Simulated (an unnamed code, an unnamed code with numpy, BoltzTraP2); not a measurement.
# CuI: band edges, effective masses and transport, part 3 of 3

Wanted: the gap, valleys, effective masses and constant-relaxation-time transport of CuI.

unnamed code; DFT LDA, scalar-relativistic, plane waves, PAW.

So far, gap on the ground-state mesh (eV): step 2 (a first look on a coarse mesh) 0.920; step 3 (relaxing cell and atoms, k-mesh 9×9×4, smearing width 0.02 eV) 1.27; step 9 (k-mesh 9×9×4, smearing width 0.01 eV, other band count) 1.27. Also electron density-of-states mass at 300 K (m_e): step 10 (transport from the interpolated bands) 0.146.

## Step 11: The same bands in BoltzTraP2

BoltzTraP2 reads the same dense bands, as an independent check.

This step: DFT LDA, scalar-relativistic, plane waves, PAW; rigid bands, constant relaxation time (BoltzTraP2 26.3.1).

On the command line:

```bash
> btp2 -vv -n 2 interpolate -m 5 -e -0.1 -E 0.1 boltztrap.boltztrap
> btp2 -vv -n 2 integrate interpolation.bt2 300:801:250
```

Elapsed: 4.1 s, on 2 threads of Intel Xeon Platinum 8488C (Sapphire Rapids), shared host; peak memory 0.75 GiB; 4.6 s of CPU time.

Resolved: 1.6 or more steps of the interpolation mesh to the thermal or Fermi wavevector, and some 400 points in the thermal shell; interpolated between the rows of .condtens and .halltens to the stated doping; y agrees with x. Transport, by row:

```csv
T (K),"doping (cm^-3, + holes)",mu - E_VBM (eV),S x (uV/K),S z (uV/K),sigma/tau x (1/(Ω m s)),sigma/tau z (1/(Ω m s)),kappa_e/tau x (W/(m K s)),kappa_e/tau z (W/(m K s)),"R_H xyz, B along z (cm³/C)",resolved by the mesh
300,-1.00e21,2.26,-42.7,-45.4,6.71e19,7.52e19,5.51e14,5.61e14,-0.00661,yes
300,-3.00e20,1.996,-19.6,-0.4,2.44e19,2.92e19,1.95e14,2.19e14,-0.0214,no
300,-1.00e20,1.69,-33.8,-29.9,1.09e19,1.28e19,8.42e13,1.08e14,-0.0647,no
300,-3.00e19,1.48,-53.1,-38.3,4.53e18,5.08e18,2.67e13,3.58e13,-0.197,no
300,-1.00e19,1.373,-92.9,-115.7,1.62e18,1.73e18,1.01e13,1.29e13,-0.617,no
300,-1.00e18,1.265,-239.1,-258.6,1.75e17,2.01e17,1.07e12,8.70e11,-6.21,no
300,1.00e18,0.0986,541.1,557.7,3.24e16,2.20e16,1.72e11,1.39e11,10.8,yes
300,1.00e19,0.0373,343.5,361.2,3.24e17,2.20e17,1.75e12,1.41e12,1.07,yes
300,3.00e19,0.0052,251.2,270.5,9.64e17,6.63e17,5.41e12,4.30e12,0.352,yes
300,1.00e20,-0.0387,160,179.7,3.08e18,2.24e18,1.90e13,1.53e13,0.0994,no
300,3.00e20,-0.0993,98,115.4,8.61e18,7.14e18,5.90e13,5.05e13,0.0287,yes
300,1.00e21,-0.2119,54.5,64.3,2.67e19,2.71e19,1.88e14,1.82e14,0.00795,yes
550,-1.00e21,2.244,-68.9,-70.6,6.84e19,7.29e19,1.04e15,1.02e15,-0.00635,yes
550,-3.00e20,1.983,-39.9,-29.1,2.50e19,2.90e19,3.80e14,4.19e14,-0.0211,yes
550,-1.00e20,1.683,-44.5,-43.7,1.11e19,1.35e19,1.45e14,1.79e14,-0.0633,no
550,-3.00e19,1.47,-86,-85.1,4.19e18,4.95e18,4.89e13,6.15e13,-0.208,no
550,-1.00e19,1.354,-151.1,-154.2,1.52e18,1.80e18,1.67e13,1.96e13,-0.63,no
550,-1.00e18,1.21,-327.4,-331.2,1.61e17,1.88e17,1.68e12,1.92e12,-6.34,no
550,1.00e18,0.227,627.9,652.8,2.98e16,2.35e16,3.19e11,2.82e11,9.57,yes
550,1.00e19,0.1167,430.3,455.2,2.97e17,2.36e17,3.20e12,2.83e12,0.953,yes
550,3.00e19,0.0621,337.5,362.2,8.87e17,7.10e17,9.65e12,8.55e12,0.314,yes
550,1.00e20,-0.0037,240.2,263.9,2.90e18,2.40e18,3.25e13,2.90e13,0.0912,yes
550,3.00e20,-0.079,162.1,182.2,8.40e18,7.47e18,9.78e13,8.96e13,0.0283,yes
550,1.00e21,-0.202,94.6,105,2.64e19,2.68e19,3.18e14,3.16e14,0.00802,yes
800,-1.00e21,2.218,-95.5,-89.2,6.74e19,7.01e19,1.58e15,1.49e15,-0.00627,yes
800,-3.00e20,1.96,-65.1,-53.4,2.50e19,2.86e19,6.20e14,6.79e14,-0.0213,yes
800,-1.00e20,1.672,-66.8,-65.7,1.09e19,1.33e19,2.08e14,2.46e14,-0.0637,no
800,-3.00e19,1.453,-120.3,-121.9,4.00e18,4.80e18,6.61e13,8.01e13,-0.211,no
800,-1.00e19,1.325,-194.2,-195.9,1.44e18,1.72e18,2.21e13,2.65e13,-0.635,no
800,-1.00e18,1.138,-380,-382.5,1.51e17,1.78e17,2.22e12,2.62e12,-6.37,no
800,1.00e18,0.3734,685.3,708.3,2.82e16,2.47e16,4.45e11,4.13e11,8.92,yes
800,1.00e19,0.2138,487.6,510.5,2.81e17,2.48e17,4.40e12,4.06e12,0.89,yes
800,3.00e19,0.1361,394.1,416.6,8.42e17,7.45e17,1.32e13,1.22e13,0.295,yes
800,1.00e20,0.0464,294,315.4,2.78e18,2.50e18,4.40e13,4.09e13,0.087,yes
800,3.00e20,-0.0474,208.8,227.1,8.15e18,7.66e18,1.31e14,1.24e14,0.028,yes
800,1.00e21,-0.1855,128.5,139,2.58e19,2.65e19,4.31e14,4.30e14,0.00805,yes
```

Where its mesh resolves the carriers it lies within 2 µV/K of the own sums, in the mean over directions.

## Step 12: Transport again, with the gap or the interpolation changed

Another number of star functions tests whether the interpolation has settled.

This step: DFT LDA, scalar-relativistic, plane waves, PAW (unnamed code with numpy post-processing).

Numbers from this step:

| Item | Value |
| --- | --- |
| electron density-of-states mass at 300 K | 0.147 m_e, all valleys; rough where light |

Mean of the diagonal. The Seebeck coefficient by n-type doping:

```csv
n-type doping (cm^-3),300 K (μV/K),600 K (μV/K),900 K (μV/K)
1.0e17,-443,-537,-588
1.0e18,-250,-341,-397
3.0e18,-166,-250,-305
1.0e19,-91.9,-160,-209
3.0e19,-49.1,-94.4,-134
1.0e20,-24.7,-49.5,-77
3.0e20,-16.9,-40.6,-71.9
1.0e21,-41.8,-74.3,-
```

Mean of the diagonal. Seebeck coefficient against p-type doping:

```csv
p-type doping (cm^-3),300 K (μV/K),600 K (μV/K),900 K (μV/K)
1.0e17,745,849,734
1.0e18,547,650,709
3.0e18,452,556,616
1.0e19,350,452,513
3.0e19,259,359,419
1.0e20,168,261,318
3.0e20,104,179,230
1.0e21,57.4,106,144
```

Settings: bands on 18×18×10 points, 3276 star functions (12 a point), sums on 144×144×77; no shift of the gap.

For p-type 1e18 cm⁻³ at 900 K the Seebeck coefficient goes from 709 to 709 µV/K.

## Step 13: A request that does not fit, k-mesh 10×10×4

In this try the input is made faulty on purpose, to show what that does.

An input tried on the way.

This step: DFT LDA, scalar-relativistic, plane waves, PAW (unnamed code).

Contents of input.yaml:

```yaml
crystal:
  lattice:
    - [4.1306118831, 0.0, 0.0]
    - [-2.0653059416, 3.5772148239, 0.0]
    - [0.0, 0.0, 6.8120479413]
  atoms:
    - { symbol: Cu, position: [0.3333333333, 0.6666666667, 0.0064392873] }
    - { symbol: Cu, position: [0.6666666667, 0.3333333333, 0.5064392873] }
    - { symbol: I, position: [0.3333333333, 0.6666666667, 0.3785607127] }
    - { symbol: I, position: [0.6666666667, 0.3333333333, 0.8785607127] }
kpoints:
  mp_grid: { grid: [10, 10, 4] }
hamiltonian:
  xc: lda
scf:
  occupations: { method: fixed }
output:
  forces: true
  stress: true
  eigenvalues: true
  eigenstates: { kpoints: [[0, 0, 0]], nscf_kmesh: { grid: [4, 4, 4] } }
```

On the command line:

```bash
> dft run input.yaml --threads 2 --pin off --max-ram 5120MiB --backend cpu --events-out ev --progress --plain --runs-dir out
```

Run time: 0.1 s. Hardware: 2 threads; peak memory 0.1 GiB.

The program refused the input before any cycle.

The program's message: “Error: inconsistent input (output.eigenstates.nscf_kmesh, output.eigenstates.kpoints): are both given — the table is made on a mesh or at listed k-points; remove one”

The fault put into the input: a mesh and a list of points at once; the table takes one of them.

## Step 14: Another input tried, k-mesh 10×10×4

input.yaml: that of step 13 with these lines changed.

```diff
@@ -20,2 +20,2 @@
   eigenvalues: true
-  eigenstates: { kpoints: [[0, 0, 0]], nscf_kmesh: { grid: [4, 4, 4] } }
+  boltztrap: { nscf_kmesh: [0, 12, 12] }
```

Elapsed: 0.02 s, on 2 threads; peak memory 0.029 GiB.

The program refused the input before any cycle.

The program's message: “Error: YAML parse error: error: line 21 column 29: invalid value: integer `0`, expected a nonzero u8
  --> <input>:21:29
   |
19 |   stress: true
20 |   eigenvalues: true
21 |   boltztrap: { nscf_kmes …”

The fault put into the input: a mesh division of zero.

## Step 15: What came out

* gap: 1.268 eV, direct
* valence-band maximum: Γ
* conduction-band minimum: Γ
* electron masses (mₑ): 0.128, 0.147, 0.147
* hole masses along [100], from the top branch down (mₑ): 1.37, 0.171, 1.28
* hole masses along [001], from the top branch down (mₑ): 1.25, 1.25, 0.146
* Seebeck coefficient at 300 K, n-type 1e19 cm⁻³ (x, y, z): -92, -92, -94 µV/K
* Seebeck coefficient at 300 K, p-type 1e19 cm⁻³ (x, y, z): 345, 345, 360 µV/K

CuI has a direct gap of 1.27 eV at this level, from Γ to Γ, with conductivity masses of 0.14 mₑ (from the curvature) for electrons and 0.98 mₑ (thermal average) for holes. The conduction valley is nearly isotropic. The valence top is 2-fold degenerate, so holes have several branches whose masses depend on direction. At 1e20 cm⁻³ and 300 K the power factor over τ is larger for holes, by a factor of 11; equal relaxation times are assumed, which favours heavy bands. BoltzTraP2 and the finer own interpolation differ by 0 µV/K in the median over 6 shared points, 2 at most. Between 1e17 and 1e18 cm⁻³ the Seebeck coefficient of holes falls by 198 µV/K, the (k/e) ln 10 = 198 µV/K a decade of a non-degenerate gas. The Lorenz number goes from 1.92 there (1.86 for one parabolic band at constant τ) to 2.34 at 1e21 cm⁻³, near the degenerate limit of 2.44, in 1e-8 V²/K². Semilocal functionals usually give gaps that are too small, and light masses that are too light along with them. Spin–orbit coupling is left out, which can shift and split bands of the heavier elements.

[Launcher and loader lines and one remark on files are left out of these logs.]

[Logs are printed without paths, hosts, clocks, repeated set-up lines and the standing remarks that a program may print on its own settings, such as how far it seeks lower states.]

[Hosts, paths, dates, database ids (printed as entryN), source tags and the programs' standing remarks are cut or masked in the printed files.]
